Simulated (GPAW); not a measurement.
# Al: optical spectrum from first principles

Aim: the dielectric function of Al, and the optical constants that follow from it.

Main program and level: GPAW 26.7.0; DFT, PBE, plane-wave PAW (GPAW data sets), scalar-relativistic, RPA, optical limit.

Most raw output is cut from this account.

## 1. The starting structure

Symmetry: Fm-3m, No. 225, cubic system. The conventional cell has a = 4.050 Å, b = 4.050 Å, c = 4.050 Å, α = 90.00°, β = 90.00°, γ = 90.00°. Al has 12 Al at 2.86 Å nearest.

## 2. Ground state

The self-consistent density comes first; it also tells whether there is a gap, which decides the occupations and the need for a Drude term.

This step: DFT, PBE, plane-wave PAW (GPAW data sets), scalar-relativistic, ground state (GPAW 26.7.0).

gs.py reads:

```python
from ase import Atoms
from ase.dft.bandgap import bandgap
from gpaw import GPAW, PW, FermiDirac

atoms = Atoms(['Al'],
              cell=[[0.000000000000, 2.024805000000, 2.024805000000],
                    [2.024805000000, 0.000000000000, 2.024805000000],
                    [2.024805000000, 2.024805000000, 0.000000000000]],
              scaled_positions=[[0.000000000000, 0.000000000000, 0.000000000000]],
              pbc=[True, True, True])
atoms.calc = GPAW(mode=PW(500), xc='PBE', kpts={'size': (9, 9, 9), 'gamma': True},
                  occupations=FermiDirac(0.05), maxiter=150, txt='gs.txt')
print('energy (eV)', atoms.get_potential_energy())
print('Fermi level (eV)', atoms.calc.get_fermi_level())
print('valence electrons', atoms.calc.get_number_of_electrons())
print('gap (eV)', bandgap(atoms.calc, output=None)[0])
print('direct gap (eV)', bandgap(atoms.calc, direct=True, output=None)[0])
atoms.calc.write('gs.gpw')
```

The run is started by

```sh
> OMP_NUM_THREADS=1 python gs.py
```

Elapsed: 2.4 s, on 1 thread of Arm Neoverse V2, shared host; peak memory 0.11 GiB.

This step gave:

| Property | Result |
| --- | --- |
| energy | -3.707 eV |
| Fermi energy | 7.073 eV |
| electrons | 3 |

There are states at the Fermi level within the smearing, so the occupations stay smeared and the carriers get a Drude term.

## 3. Bands for the response

The response needs many more empty bands than the density does.

This step: DFT, PBE, plane-wave PAW (GPAW data sets), scalar-relativistic, bands at fixed density (GPAW 26.7.0).

nscf.py reads:

```python
from ase.dft.bandgap import bandgap
from gpaw import GPAW, FermiDirac

calc = GPAW('gs.gpw').fixed_density(kpts={'size': (21, 21, 21), 'gamma': True}, nbands=19, convergence={'bands': 13},
                                    occupations=FermiDirac(0.05), txt='nscf.txt')
print('gap (eV)', bandgap(calc, output=None)[0])
print('direct gap (eV)', bandgap(calc, direct=True, output=None)[0])
print('top band over the Fermi level (eV)', min(calc.get_eigenvalues(kpt=k)[12] for k in range(len(calc.get_ibz_k_points()))) - calc.get_fermi_level())
calc.write('full.gpw', mode='all')
```

The run is started by

```sh
> OMP_NUM_THREADS=1 python nscf.py
```

Wall time 25 s (1 thread); peak memory 0.18 GiB.

## 4. Dielectric function, RPA

Local fields let the induced charge screen the field inside the cell, which as a rule lowers ε, most along directions where the density is uneven.

This step: DFT, PBE, plane-wave PAW (GPAW data sets), scalar-relativistic, RPA, optical limit (GPAW 26.7.0).

df.py reads:

```python
from gpaw.response.df import DielectricFunction

df = DielectricFunction('full.gpw', frequencies={'type': 'nonlinear', 'domega0': 0.03, 'omega2': 8},
                        ecut=50,
                        eta=0.15,
                        nbands=13,
                        rate=0.05,
                        txt='df.txt')
for direction in ['x']:
    df.get_dielectric_function(xc='RPA', direction=direction, filename=f'df_{direction}.csv')
```

The run is started by

```sh
> OMP_NUM_THREADS=1 python df.py
```

The job ended after 5.7 s (1 thread; peak memory 0.17 GiB).

Read-outs, printed or worked out from the files:

| Property | Result |
| --- | --- |
| main peak of the optical conductivity above 1 eV, first axis | 1.455 eV |

Some rows of df_x.csv (energy; Re and Im without local fields; Re and Im with them):

```text
0.000000, 55400.982965, 0.000000, 55400.215889, 0.000000
0.460735, -603.088550, 150.140835, -603.871811, 149.950286
0.943989, -130.129455, 38.691117, -130.853243, 38.224830
1.451455, -60.278662, 52.991149, -59.244837, 51.250956
1.984998, -31.980568, 20.085111, -31.916105, 18.684161
2.546682, -34.413794, 7.854805, -34.351297, 8.114959
3.138794, -18.073316, 3.188699, -18.042654, 3.085367
3.763875, -15.562832, 3.470195, -15.489212, 3.823773
4.424758, -9.655546, 0.949791, -9.636041, 0.953047
5.124608, -7.272529, 2.051996, -6.936951, 2.180811
5.866977, -5.158430, 0.361423, -5.153933, 0.367521
6.655862, -3.839326, 0.771269, -3.711612, 0.823350
7.495775, -2.754057, 0.185883, -2.750192, 0.191534
8.391833, -2.088822, 0.242357, -2.078572, 0.282902
9.349861, -1.370277, 0.110910, -1.363905, 0.110326
10.376517, -0.958070, 0.079478, -0.955182, 0.084183
11.479449, -0.595886, 0.110775, -0.576393, 0.118795
12.667487, -0.283195, 0.051621, -0.278972, 0.049480
13.950874, -0.067116, 0.031933, -0.065418, 0.032591
```

The Im ε, E ∥ x has structure finer than the step of the table below, so its rows give means over 0.25 eV, whole bins alone (the curve runs from 0.305 to 14.0 eV). Peaks (eV: height): 1.451: 51.3, 2.169: 29.2.

Im ε, E ∥ x against photon energy; means over each step:

```csv
photon energy (eV),"Im ε, E ∥ x"
0.50,135
0.75,47.9
1.00,35.1
1.25,33.1
1.50,42.9
1.75,19.4
2.00,20.6
2.25,24.1
2.50,10.2
2.75,4.64
3.00,3.26
3.25,3.52
3.50,5.63
3.75,4.16
4.00,1.87
4.25,1.18
4.50,0.916
4.75,0.938
5.00,1.73
5.25,1.57
5.50,0.688
5.75,0.434
6.00,0.349
6.25,0.402
6.50,0.661
6.75,0.694
7.00,0.348
7.25,0.237
7.50,0.192
7.75,0.185
8.00,0.268
8.25,0.340
8.50,0.213
8.75,0.135
9.00,0.123
9.25,0.111
9.50,0.127
9.75,0.165
10.00,0.151
10.25,0.0951
10.50,0.0820
10.75,0.0736
11.00,0.0692
11.25,0.0905
11.50,0.113
11.75,0.0773
12.00,0.0550
12.25,0.0496
12.50,0.0454
12.75,0.0564
13.00,0.0727
13.25,0.0620
13.50,0.0429
```

The Re ε, E ∥ x by photon energy:

```csv
photon energy (eV),"Re ε, E ∥ x"
0.5,-514
1.0,-117
1.5,-65.4
2.0,-31.1
2.5,-36.2
3.0,-20.8
3.5,-13.8
4.0,-13.0
4.5,-9.16
5.0,-6.51
5.5,-6.37
6.0,-4.77
6.5,-3.67
7.0,-3.48
7.5,-2.74
8.0,-2.15
8.5,-2.00
9.0,-1.59
9.5,-1.27
10.0,-1.13
10.5,-0.901
11.0,-0.705
11.5,-0.576
12.0,-0.460
12.5,-0.325
13.0,-0.223
13.5,-0.154
```

Values under 1 per cm are given as 1. Absorption coefficient, E ∥ x against photon energy:

```csv
photon energy (eV),"absorption coefficient, E ∥ x (1/cm)"
0.492,1.2e6
1.010,1.1e6
1.486,1.3e6
1.985,1.2e6
2.508,1.5e6
3.018,1.4e6
3.510,1.4e6
3.980,1.5e6
4.516,1.4e6
4.981,1.3e6
5.515,1.4e6
6.021,1.3e6
6.494,1.3e6
6.985,1.3e6
7.496,1.3e6
8.026,1.2e6
8.516,1.2e6
9.023,1.1e6
9.483,1.1e6
10.026,1.1e6
10.519,1.0e6
11.029,9.3e5
11.479,8.9e5
12.023,8.2e5
12.504,7.2e5
13.000,6.3e5
13.512,5.4e5
```

The Im ε, E ∥ x has structure finer than the step of the table below, so its rows give means over 0.5 eV, whole bins alone (the curve runs from 0.305 to 14.0 eV). Peaks (eV: height): without local fields 1.45: 53.0, 2.17: 29.8; with local fields 1.45: 51.3, 2.17: 29.2.

Table of Im ε, E ∥ x by photon energy; means over each step:

```csv
photon energy (eV),without local fields,with local fields
1.0,35.8,35.2
1.5,37.4,36.2
2.0,22.5,21.6
2.5,11.1,11.5
3.0,3.47,3.41
3.5,5.12,5.05
4.0,1.94,2.06
4.5,0.950,0.944
5.0,1.62,1.59
5.5,0.700,0.773
6.0,0.367,0.365
6.5,0.643,0.636
7.0,0.345,0.387
7.5,0.191,0.196
8.0,0.275,0.269
8.5,0.201,0.225
9.0,0.118,0.122
9.5,0.132,0.130
10.0,0.133,0.145
10.5,0.0782,0.0822
11.0,0.0737,0.0727
11.5,0.0963,0.103
12.0,0.0526,0.0570
12.5,0.0477,0.0475
13.0,0.0655,0.0690
13.5,0.0399,0.0444
```

Table of refractive index n and extinction k by photon energy:

```csv
photon energy (eV),n,k
0.5,2.63,22.8
1.0,1.62,10.9
1.5,2.73,8.54
2.0,1.67,5.82
2.5,0.800,6.07
3.0,0.354,4.57
3.5,0.766,3.80
4.0,0.251,3.61
4.5,0.150,3.03
5.0,0.343,2.57
5.5,0.131,2.53
6.0,0.0787,2.19
6.5,0.173,1.92
7.0,0.0902,1.87
7.5,0.0575,1.66
8.0,0.0908,1.47
8.5,0.0725,1.42
9.0,0.0493,1.26
9.5,0.0555,1.13
10.0,0.0728,1.06
10.5,0.0431,0.950
11.0,0.0403,0.841
11.5,0.0773,0.763
12.0,0.0402,0.679
12.5,0.0384,0.572
13.0,0.0785,0.479
13.5,0.0533,0.396
```

At chosen wavelengths:

```csv
wavelength (nm),n,k,R (%),1/α
1550,1.53,13.710,96.9,9.0 nm
1064,1.55,9.074,93.0,9.3 nm
800,2.26,8.539,89.2,7.5 nm
633,1.49,5.991,85.8,8.4 nm
450,0.42,5.228,94.2,6.8 nm
405,0.36,4.433,93.4,7.3 nm
308,0.24,3.579,93.3,6.8 nm
```

A polished face would reflect 86 % of daylight and look near white (CIE x = 0.302, y = 0.319 under D65).

## 5. What came out

- main peak of the optical conductivity above 1 eV, first axis: 1.45 eV

At this level (PBE, RPA) Al is a metal; it reflects 85 % at 550 nm. A polished face would reflect 86 % of daylight and look near white (CIE x = 0.302, y = 0.319 under D65). The carriers' damping of 0.05 eV is typed, not computed; it shapes the response at the lowest energies. The sum runs over mesh points, so small or evenly spaced maxima can still be ripples of the mesh. GPAW's carrier term has the form −ωp²/(ω + i·rate)², which damps like twice the rate and fails at low energy, so the curves leave the lowest energies out.

[Machine, clock and banner lines and Python warnings are left out of the logs.]

[Logs are printed without paths, hosts, clocks, repeated set-up lines and the standing remarks that a program may print on its own settings, such as how far it seeks lower states.]

[Hosts, paths, dates, database ids (printed as entryN), source tags and the programs' standing remarks are cut or masked in the printed files.]
